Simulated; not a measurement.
## The gap of Ga2S3 (Imm2): a ladder of methods and an error budget

Wanted: the gap of Ga2S3 (Imm2) by functionals, hybrids and G0W0, carried to the basis limit, with what remains uncertain.

Calculated with an electronic-structure code; density functionals, hybrids, G0W0, plane waves, PAW.

## Step 1: The starting structure

The structure is orthorhombic, space group Imm2 (No. 44). Conventional cell: a = 3.673 Å, b = 11.141 Å, c = 5.346 Å, α = 90.00°, β = 90.00°, γ = 90.00°. Ga has 4 S at 2.20 to 2.32 Å nearest. Nearest to S lie 3 Ga at 2.32 Å. Nearest to S lie 2 Ga at 2.20 Å. Farther neighbours and most contacts between anions are not listed.

The cell and positions are those that the Materials Project relaxed with its own functionals (PBE, PBE+U or r2SCAN), kept fixed.

## Step 2: LDA bands

Levels along a band path, at the cheap level, show where the edges lie and whether the meshes to come will hold them.

This step: DFT, LDA, plane waves, PAW; PAW set soft_1.

File input.yaml:

```yaml
crystal:
  lattice:
    - [-1.83633776, 5.57061928, 2.67305246]
    - [1.83633776, -5.57061928, 2.67305246]
    - [1.83633776, 5.57061928, -2.67305246]
  atoms:
    - { symbol: Ga, position: [0.16642079, 0.00736566, 0.15905513] }
    - { symbol: Ga, position: [0.84831053, 0.00736566, 0.84094487] }
    - { symbol: S, position: [0.90747666, 0.24172383, 0.66575283] }
    - { symbol: S, position: [0.575971, 0.24172383, 0.33424717] }
    - { symbol: S, position: [0.25182003, 0.25182003, 0.0] }
kpoints:
  mp_grid: { grid: [8, 8, 8] }
  band_path:
    path:
      - [[0.0, 0.0, 0.0], [0.5, -0.5, 0.5], [0.27716678, -0.27716678, 0.72283322]]
      - [[-0.27716678, 0.27716678, 0.27716678], [0.0, 0.0, 0.0], [0.30756361, 0.30756361, -0.30756361]]
      - [[0.69243639, -0.30756361, 0.30756361], [0.5, -0.5, 0.5]]
      - [[0.0, 0.0, 0.0], [0.0, 0.5, 0.0], [0.25, 0.25, 0.25], [0.5, 0.0, 0.0], [0.0, 0.0, 0.0], [0.0, 0.0, 0.5], [0.25, 0.25, 0.25]]
    npoints: 10
hamiltonian:
  xc: lda
  pseudopotentials: { kind: paw, paw: { folder: soft_1 }, xc_functional: pbe }
scf:
  occupations: { method: fermi_dirac, width: 0.02 }
  n_extra_bands: 5
output:
  eigenvalues: true
  write_density: true
  write_potential: true
  elf: true
  volumetric_format: npy
```

The run is started by

```console
$ dft run input.yaml --threads 2 --pin off --max-ram 73728MiB --backend cuda --events-out ev --progress --plain --runs-dir out --devices 1 --max-vram 13GiB
```

Numbers of over 12 decimals in the logs are rounded to 6 here.

Log:

```text
basis.fft_grid_basis auto: the FFT boxes are laid along the combinations [[1, 1, 0], [0, 1, 0], [0, 1, 1]] of the cell's own vectors, 5.346, 6.446 and 3.673 Å long. The dense box has 36×45×25 points. Along the cell's own vectors, as sized, it would have 45×45×45, 2.25 times as many. Of the 4 symmetry operations that the crystal satisfies within crystal.symmetry.tolerance (time reversal apart; of a slab, those that ke [...]
scf.n_extra_bands = 5 over 22 filled bands (N_el = 44.0): the run solves 27 bands
GPUs: using 1 of 1 available (devices: 1).
Engine: dft, x86_64-unknown-linux-gnu
Pseudopotentials: kind: paw
Pseudopotential: Ga, paw, valence charge 13, recommended cutoff 420 eV (normal), soft_1/Ga.paw
Pseudopotential: S, paw, valence charge 6, recommended cutoff 420 eV (normal), soft_1/S.paw
Functional definition: SPW92
  exchange = slater_x
  correlation = pw_c
device memory: the entry about to start is reckoned to put 2.8 GiB on a device that reports 74.2 GiB free (of which the cap on the GPU budget leaves the run 13.0 GiB)
GPU FFT provider: cuFFT
GPU libraries: cuBLAS 13.8.2, cuFFT 12.4.0, cuSOLVER 12.3.4
Crystal: 5 atoms, lattice volume = 109.376 Å³
Basis set: ecut = 420 eV, 2133 PW (Γ), FFT grids on a1+a2, a2, a2+a3
Bands: 27, of which v1, the nominal top of the filled ones, is band 22 counted from 1 (21 counted from 0)
Symmetry: 4 space group operations
Space group: Imm2 (ITA 44), of the structure as read, at distance tolerance 4.8e-5 Å
k-points: 95 of 512 (time reversal used)
Non-local potential: Ga, projectors of the file, l = 0: 2, l = 1: 2, l = 2: 3, l = 3: 1
Non-local potential: S, projectors of the file, l = 0: 2, l = 1: 2, l = 2: 1
PAW form: soft (Blöchl's): semilocal exchange-correlation on the pseudo side does not see the compensation charge
PAW frozen core: Ga, regenerated for the run's functional, and the local potential with it (the file was generated under x = pbe(κ = 0.804, μ = 0.219515), c = pbe(β = 0.066725))
PAW frozen core: S, regenerated for the run's functional, and the local potential with it (the file was generated under x = pbe(κ = 0.804, μ = 0.219515), c = pbe(β = 0.066725))
PAW one-centre angular grid: Ga, 590 points (default); XC on 64 Gauss nodes
PAW one-centre angular grid: S, 110 points (default); XC on 64 Gauss nodes
Initial density: superposition of atomic densities (chi_scale 0.1, normalization cell, long waves kept (reshape's long-wave potential 0.05 eV rms))
Initial wavefunctions: pseudopotential atomic-orbital guess
GPU buffer pool allocated for 40500 grid points (all kernels)
GPU transforms: local potential and band sums: pruned to the plane-wave sphere, on 36×45×25
Functional: x = slater, c = lda
SCF iter   1: F=—  HF=-10026.433676 eV  |F-HF|=—  |Δ(HF+E_count)|=         —  Δρ=4.81e-2  dr2=1.65e0  ethr=3.10e-3  ⟨swp⟩=7.5  Hψ=13079  notcnv=0
preconditioner: auto → Resta (q_TF=auto, 2.344 Å⁻¹)  ε∞=3.7  [insulator: Δε(μ)=1.680 eV  Ē_g=14.266 eV  σ=0.020 eV  W_gap=1.00  n_scr=20 (ndim 8)  ℏωp=23.6 eV  f_vac=0.000  D(μ)=0.00/eV (n_scr^D=0)  ε∞_Penn≈3.7]
SCF iter   2: F=—  HF=-10026.012990 eV  |F-HF|=—  |Δ(HF+E_count)|=   4.21e-1  Δρ=2.23e-2  dr2=3.98e-1  ethr=3.10e-3  ⟨swp⟩=3.0  Hψ=5787  notcnv=0  defer=95
SCF iter   3: F=—  HF=-10025.872698 eV  |F-HF|=—  |Δ(HF+E_count)|=   1.40e-1  Δρ=6.01e-3  dr2=3.22e-2  ethr=9.04e-4  ⟨swp⟩=2.2  Hψ=4911  notcnv=0  defer=95
SCF iter   4: F=—  HF=-10025.848941 eV  |F-HF|=—  |Δ(HF+E_count)|=   2.38e-2  Δρ=1.96e-3  dr2=4.27e-3  ethr=7.31e-5  ⟨swp⟩=3.0  Hψ=5275  notcnv=0  defer=95
SCF iter   5: F=—  HF=-10025.849531 eV  |F-HF|=—  |Δ(HF+E_count)|=   5.91e-4  Δρ=7.15e-4  dr2=6.60e-4  ethr=9.70e-6  ⟨swp⟩=2.0  Hψ=4570  notcnv=0  defer=95
SCF iter   6: F=—  HF=-10025.849468 eV  |F-HF|=—  |Δ(HF+E_count)|=   6.34e-5  Δρ=1.56e-4  dr2=3.99e-5  ethr=1.50e-6  ⟨swp⟩=2.7  Hψ=4254  notcnv=0  defer=95
SCF iter   7: F=—  HF=-10025.849605 eV  |F-HF|=—  |Δ(HF+E_count)|=   1.37e-4  Δρ=6.14e-5  dr2=4.76e-6  ethr=9.06e-8  ⟨swp⟩=2.8  Hψ=4666  notcnv=0  defer=95
SCF iter   8: F=—  HF=-10025.849605 eV  |F-HF|=—  |Δ(HF+E_count)|=   3.99e-7  Δρ=1.80e-5  dr2=4.84e-7  ethr=1.08e-8  ⟨swp⟩=2.1  Hψ=3501  notcnv=0  defer=95
SCF iter   9: F=-10025.849605 eV  HF=-10025.849605 eV  |F-HF|=1.27e-8  |Δ(HF+E_count)|=   1.32e-7  Δρ=4.97e-6  dr2=3.56e-8  ethr=2.27e-10  ⟨swp⟩=10.2  Hψ=9504  notcnv=0
SCF 1 converged in 9 iterations: F = -10025.849605 eV  dr2 = 3.56e-8
[...]
device memory: the entry about to start is reckoned to put 1.0 GiB on a device that reports 69.1 GiB free (of which the cap on the GPU budget leaves the run 13.0 GiB)
NSCF: frozen V_eff on 114 k-points
SCF converged after 9 iterations
Free energy (F): -10025.849605 eV
Harris-Foulkes:  -10025.849605 eV  (|F-HF|=1.27e-8)
Internal energy: -10025.849605 eV  (E = F + TS)
E sigma→0 (E₀):  -10025.849605 eV
Fermi energy:    6.142097 eV
--- Per-component energies (eV) ---
  E_band       = -200.847046
  E_kinetic    = 540.362854
  E_local      = -4060.105182  (includes V_loc(G=0)·N_el)
  E_nonlocal   = -73.034573
  E_hartree    = 2304.733053
  E_xc         = -388.819774
  E_vxc        = -359.331585  (∫ρ·V_xc dr)
  E_paw        = -5565.934199  (= ΣΔE_a)
  E_vpaw       = -858.205208  (= ΣTr[D̂ρ^β])
  E_aug_tail   = -0.000422  (compensation charges beyond the density's cutoff)
  E_ewald      = -2786.967918
  E_core_change = 3.916556  (= ΣΔE_core)
  E_smearing   = -0.000000  (= −TS)
  E_closure    = -0.000000  (closes the sum)
  Σ components = -10025.849605   (vs F -10025.849605, Δ=0.00e0)
--- Band table (eV; the first three rows and the last of 95) ---
  k-point 0: bands = [... 18 lower, 3.2825, 4.4162, 4.4942, 5.3752, 6.7568, 7.9372, 9.4773, 10.5181, ... 1 higher]
  k-point 1: bands = [... 18 lower, 2.7764, 4.2567, 4.3023, 4.9048, 7.4711, 8.7277, 9.8370, 10.2218, ... 1 higher]
  k-point 2: bands = [... 18 lower, 2.5319, 3.6299, 3.9124, 4.3269, 8.1894, 9.1524, 9.4899, 9.7060, ... 1 higher]
  k-point 94: bands = [... 18 lower, 3.2681, 3.4741, 3.5462, 5.5064, 7.5065, 7.7468, 7.8099, 10.2438, ... 1 higher]
```

It took 12 s on 1 × NVIDIA H100 80GB HBM3 (shared by 6 runs) with 2 threads of AMD EPYC 7R13 (Zen 3), shared host; peak memory 0.97 GiB.

In the SCF lines HF is the Harris–Foulkes energy and dr2 the Hartree energy of the density residual, in eV; the loop may stop once dr2 is under the threshold and the program's other checks hold. Hψ counts applications of the Hamiltonian.

This step gave:

```
filled bands         : 22
gap                  : 1.250 eV
valence top at       : X
conduction bottom at : Γ
least direct gap     : 1.382 eV
```

The gap is indirect, with the least direct gap 0.13 eV higher.

Electronic bands along the path, in eV, zero at the top of the highest nominally filled band:

```
     point  band 19  band 20  band 21  band 22  band 23  band 24  band 25  band 26
         Γ    -2.22    -1.09    -1.01    -0.13     1.25     2.43     3.97     5.01
   halfway    -2.08    -2.08    -1.37    -0.07     1.81     2.26     3.42     4.86
         X    -2.24    -2.03    -1.96     0.00     2.00     2.24     2.30     4.74
   halfway    -2.92    -2.21    -1.99    -0.89     2.49     2.50     3.34     3.95
        F0    -2.89    -2.42    -1.87    -1.80     2.27     2.65     2.68     3.02
jump to Σ0    -2.89    -2.42    -1.87    -1.80     2.27     2.65     2.68     3.02
   halfway    -3.07    -2.02    -1.51    -1.24     2.68     3.75     4.01     4.05
         Γ    -2.22    -1.09    -1.01    -0.13     1.25     2.43     3.97     5.01
   halfway    -2.42    -2.27    -1.58    -0.27     2.30     2.39     3.67     4.82
        Λ0    -2.36    -1.80    -1.44    -0.18     1.66     2.07     2.93     5.07
jump to G0    -2.36    -1.80    -1.44    -0.18     1.66     2.07     2.93     5.07
   halfway    -2.07    -1.85    -1.70    -0.05     1.86     2.07     2.37     4.79
         X    -2.24    -2.03    -1.96     0.00     2.00     2.24     2.30     4.74
 jump to Γ    -2.22    -1.09    -1.01    -0.13     1.25     2.43     3.97     5.01
   halfway    -3.03    -1.89    -1.41    -0.90     2.30     3.05     4.06     5.05
         R    -3.33    -2.04    -1.60    -1.30     2.05     3.04     4.35     4.86
   halfway    -3.06    -2.06    -1.75    -1.31     2.22     3.04     4.39     4.77
         W    -2.64    -2.39    -1.78    -1.34     2.40     3.02     4.42     4.72
   halfway    -2.51    -2.16    -1.72    -0.96     2.81     3.09     4.51     4.74
         S    -2.57    -2.07    -1.61    -0.25     1.77     2.50     3.72     4.54
   halfway    -2.31    -2.27    -1.35    -0.22     2.09     2.39     3.84     4.65
         Γ    -2.22    -1.09    -1.01    -0.13     1.25     2.43     3.97     5.01
   halfway    -2.97    -1.88    -1.59    -1.18     2.68     3.65     3.98     4.20
         T    -2.57    -2.56    -2.12    -1.88     2.22     2.33     3.18     3.87
   halfway    -2.66    -2.44    -1.94    -1.66     2.61     2.71     3.18     4.14
         W    -2.64    -2.39    -1.78    -1.34     2.40     3.02     4.42     4.72
```

Valence density in the bc plane of the conventional cell at fractional x = 0.000, with atoms of Ga and S within 0.2 Å of it. It is the smooth field of the valence electrons, not physical close to the nuclei.

Ten steps, logarithmic in the rise over the least value, from '_' (0 e/Å³) to '@' (35 e/Å³), each cell a mean:
```
____..--##%%++..______________________________..--##%%++::____
______..----::__________________________________..::--::..____
________....______________________________________....________
______________________________________________________________
______________________________________________________________
______________________________________________________________
______________________________________________________________
....______________......______________........____________....
::::..__________..::::::..__________..::::::::..________..::::
::::::..______..::::::::::..________::::::::::..________..::::
..::::..____....::::..::::..______..::::..::--::..____..::::::
::::::::::::....::--::--::..________::--::::::::..::::::::::::
::::::--****==::::::::::..__________..::::::::..::++**==::::::
......==@@@@**::........________________........==%%@@##::....
```
Columns run along b (11.1 Å), rows up along c (5.3 Å), edges of the conventional cell, whose origin can differ from the input's. Atoms in or near the plane, at fractional coordinates: Ga at (0.16, 0.01), Ga at (0.84, 0.01), S at (0.67, 0.24), S at (0.33, 0.24), S at (0.00, 0.25).

ELF in the bc plane of the conventional cell at fractional x = 0.000, with atoms of Ga and S within 0.2 Å of it. It is the smooth field of the valence electrons, not physical close to the nuclei.

Ten even steps from '0' (0.01) to '9' (0.91), each cell a mean:
```
3321001222321000000232221001223
1122112210000000000000112212211
0011222100000000000000011221100
0000111000000000000000001111000
0000000000000000000000000000000
1000000000100000000001000000001
6410000023321000000233210000135
9862001357764200013577641001479
9974102588777510036778874102689
3685213785358740268634785213774
0486324784038950279611786324772
4785223697579950279965884223785
7763101479999730159999852102477
6531000246786300015787531000256
```
Columns run along b (11.1 Å), rows up along c (5.3 Å), edges of the conventional cell, whose origin can differ from the input's. Atoms in or near the plane, at fractional coordinates: Ga at (0.16, 0.01), Ga at (0.84, 0.01), S at (0.67, 0.24), S at (0.33, 0.24), S at (0.00, 0.25).

## Step 3: LDA+SOC

Spin-orbit coupling can split or shift the edges; a non-collinear run measures by how much.

This step: DFT, LDA with spin-orbit coupling, plane waves, PAW; PAW set soft_1.

File input.yaml:

```yaml
crystal:
  lattice:
    - [-1.83633776, 5.57061928, 2.67305246]
    - [1.83633776, -5.57061928, 2.67305246]
    - [1.83633776, 5.57061928, -2.67305246]
  atoms:
    - { symbol: Ga, position: [0.16642079, 0.00736566, 0.15905513] }
    - { symbol: Ga, position: [0.84831053, 0.00736566, 0.84094487] }
    - { symbol: S, position: [0.90747666, 0.24172383, 0.66575283] }
    - { symbol: S, position: [0.575971, 0.24172383, 0.33424717] }
    - { symbol: S, position: [0.25182003, 0.25182003, 0.0] }
kpoints:
  mp_grid: { grid: [8, 8, 8] }
  band_path:
    path:
      - [0.0, 0.0, 0.0]
      - [0.5, -0.5, 0.5]
      - [0.27716678, -0.27716678, 0.72283322]
      - [-0.27716678, 0.27716678, 0.27716678]
      - [0.30756361, 0.30756361, -0.30756361]
      - [0.69243639, -0.30756361, 0.30756361]
      - [0.0, 0.5, 0.0]
      - [0.25, 0.25, 0.25]
    npoints: 1
hamiltonian:
  xc: lda
  pseudopotentials: { kind: paw_fr, paw: { folder: soft_1 }, xc_functional: pbe }
scf:
  occupations: { method: fermi_dirac, width: 0.02 }
  n_extra_bands: 10
magnetization:
  noncollinear: true
  spin_orbit: true
output:
  eigenvalues: true
```

Log:

```text
[...]
GPUs: using 1 of 1 available (devices: 1).
[...]
non-collinear run that drives no moment, with spin-orbit: no starting moment large enough to seed its density (crystal.atoms[].spin), no starting occupations that ask for one, no magnetisation constraint and no magnetic field, so the semilocal B_xc is pinned to zero
[...]
GPU FFT provider: cuFFT
[...]
k-point 0: bands = [... 40 lower, 4.5042, 4.5042, 5.3757, 5.3757, 6.7569, 6.7569, 7.9368, 7.9368, ... 6 higher]
  k-point 1: bands = [... 40 lower, 4.2994, 4.3261, 4.8990, 4.9114, 7.4711, 7.4718, 8.7222, 8.7322, ... 6 higher]
  k-point 2: bands = [... 40 lower, 3.8940, 3.9310, 4.3149, 4.3393, 8.1848, 8.1944, 9.1361, 9.1657, ... 6 higher]
  k-point 94: bands = [... 40 lower, 3.5550, 3.5550, 5.5062, 5.5062, 7.5060, 7.5060, 7.7430, 7.7430, ... 6 higher]
[key lines of the parts left out:]
SCF converged after 10 iterations
Magnetization: |M| = 0.0000 μB,  M = (+0.0000, +0.0000, +0.0000) μB
Free energy (F): -10026.011427 eV
Fermi energy:    6.142047 eV
```

Elapsed: 24 s, on 1 × NVIDIA H100 80GB HBM3 (shared by 6 runs) with 2 threads; peak memory 1 GiB.

This step gave:

| Property | Result |
| --- | --- |
| gap | 1.251 eV |
| valence top at | X |
| conduction bottom at | Γ |
| least direct gap | 1.381 eV |

The gap is that of LDA.

## Step 4: r2SCAN

The meta-GGA depends on the orbitals through the kinetic-energy density, which usually opens the gap somewhat.

This step: DFT, r2SCAN, plane waves, PAW; PAW set soft_1.

Edit input.yaml of step 3 so:

```diff
@@ -25,10 +25,7 @@
 hamiltonian:
-  xc: lda
-  pseudopotentials: { kind: paw_fr, paw: { folder: soft_1 }, xc_functional: pbe }
+  xc: r2scan
+  pseudopotentials: { kind: paw, paw: { folder: soft_1 } }
 scf:
-  occupations: { method: fermi_dirac, width: 0.02 }
-  n_extra_bands: 10
-magnetization:
-  noncollinear: true
-  spin_orbit: true
+  occupations: { method: fixed }
+  n_extra_bands: 5
 output:
```

Log:

```text
[...]
GPUs: using 1 of 1 available (devices: 1).
[...]
GPU FFT provider: cuFFT
GPU libraries: cuBLAS 13.8.2, cuFFT 12.4.0, cuSOLVER 12.3.4
Crystal: 5 atoms, lattice volume = 109.376 Å³
Basis set: ecut = 500 eV, 2767 PW (Γ), FFT grids on a1+a2, a2+a3, a3, exchange–correlation on 160×108×192 points (64 copies of the dense FFT grid, shifted against one another)
[...]
--- Band table (eV; the first three rows and the last of 95) ---
  k-point 0: bands = [... 18 lower, 3.1954, 4.3580, 4.4495, 5.3644, 7.4591, 8.4837, 10.0589, 11.0696, ... 1 higher]
  k-point 1: bands = [... 18 lower, 2.7099, 4.2194, 4.2518, 4.9247, 8.1180, 9.2757, 10.3988, 10.8023, ... 1 higher]
  k-point 2: bands = [... 18 lower, 2.4895, 3.6131, 3.8898, 4.3097, 8.7783, 9.6990, 10.0709, 10.2665, ... 1 higher]
  k-point 94: bands = [... 18 lower, 3.2535, 3.4344, 3.4567, 5.4951, 8.0510, 8.3501, 8.3612, 10.7778, ... 1 higher]
[key lines of the parts left out:]
SCF converged after 9 iterations
Free energy (F): -10302.037889 eV
Fermi energy:    5.495109 eV
```

Wall time 16 s (1 × NVIDIA H100 80GB HBM3 (shared by 6 runs) with 2 threads); peak memory 1.1 GiB.

This step gave:

- gap: 1.964 eV
- valence top at: X
- conduction bottom at: Γ
- least direct gap: 2.095 eV

The gap stands +0.71 eV against LDA.

## Step 5: HSE06

HSE06 mixes in a quarter of exact exchange at short range. Exchange couples all pairs of k points, which makes a full band path dear, so levels are read on the mesh and at chosen points.

This step: DFT, HSE06, plane waves, PAW; PAW set soft_1.

Edit input.yaml of step 4 so:

```diff
@@ -12,3 +12,3 @@
 kpoints:
-  mp_grid: { grid: [8, 8, 8] }
+  mp_grid: { grid: [6, 6, 6] }
   band_path:
@@ -25,3 +25,3 @@
 hamiltonian:
-  xc: r2scan
+  xc: hse06
   pseudopotentials: { kind: paw, paw: { folder: soft_1 } }
```

Log:

```text
[...]
GPUs: using 1 of 1 available (devices: 1).
[...]
davidson cushion auto → on  (no smearing: the cushion is to keep the highest requested band from converging to the state above it; pin scf.eigensolver.cushion to override)
[...]
GPU FFT provider: cuFFT
GPU libraries: cuBLAS 13.8.2, cuFFT 12.4.0, cuSOLVER 12.3.4
Crystal: 5 atoms, lattice volume = 109.376 Å³
Basis set: ecut = 420 eV, 2133 PW (Γ), FFT grids on a1+a2, a2+a3, a3
[...]
Fermi energy:    5.072129 eV
[...]
--- Band table (eV; the first three rows and the last of 46) ---
  k-point 0: bands = [... 18 lower, 2.7991, 3.9756, 4.0821, 4.9458, 7.6676, 8.7551, 10.3437, 11.4525, ... 1 higher]
  k-point 1: bands = [... 18 lower, 2.0829, 3.6489, 3.7689, 4.2514, 8.6910, 10.0465, 10.6480, 11.1693, ... 1 higher]
  k-point 2: bands = [... 18 lower, 2.2326, 2.7703, 3.0478, 3.5684, 9.1015, 9.2663, 9.9266, 10.3729, ... 1 higher]
  k-point 45: bands = [... 18 lower, 2.8300, 3.0035, 3.0947, 5.0721, 8.2643, 8.6545, 8.6684, 11.1787, ... 1 higher]
[key lines of the parts left out:]
Free energy (F): -10278.369315 eV
```

Run time: 64 s. Hardware: 1 × NVIDIA H100 80GB HBM3 (shared by 6 runs) with 2 threads; peak memory 2.5 GiB.

This step gave:

| Property | Result |
| --- | --- |
| gap | 2.595 eV |
| valence top at | X |
| conduction bottom at | Γ |
| least direct gap | 2.722 eV |

The gap stands +1.35 eV against LDA.

(Continued in part 2 of 3.)

[Paths, hosts, dates, memory and timing lines, banners, echoed tables and standing remarks are left out of the program output.]

[Logs are printed without paths, hosts, clocks, repeated set-up lines and the standing remarks that a program may print on its own settings, such as how far it seeks lower states.]

[Runs of the session that timed out or met a known fault of the program may be left out.]

[Cells called generated may have been cut or substituted from an entry of the Crystallography Open Database or the Materials Project.]

[Hosts, paths, dates, database ids (printed as entryN), source tags and the programs' standing remarks are cut or masked in the printed files.]
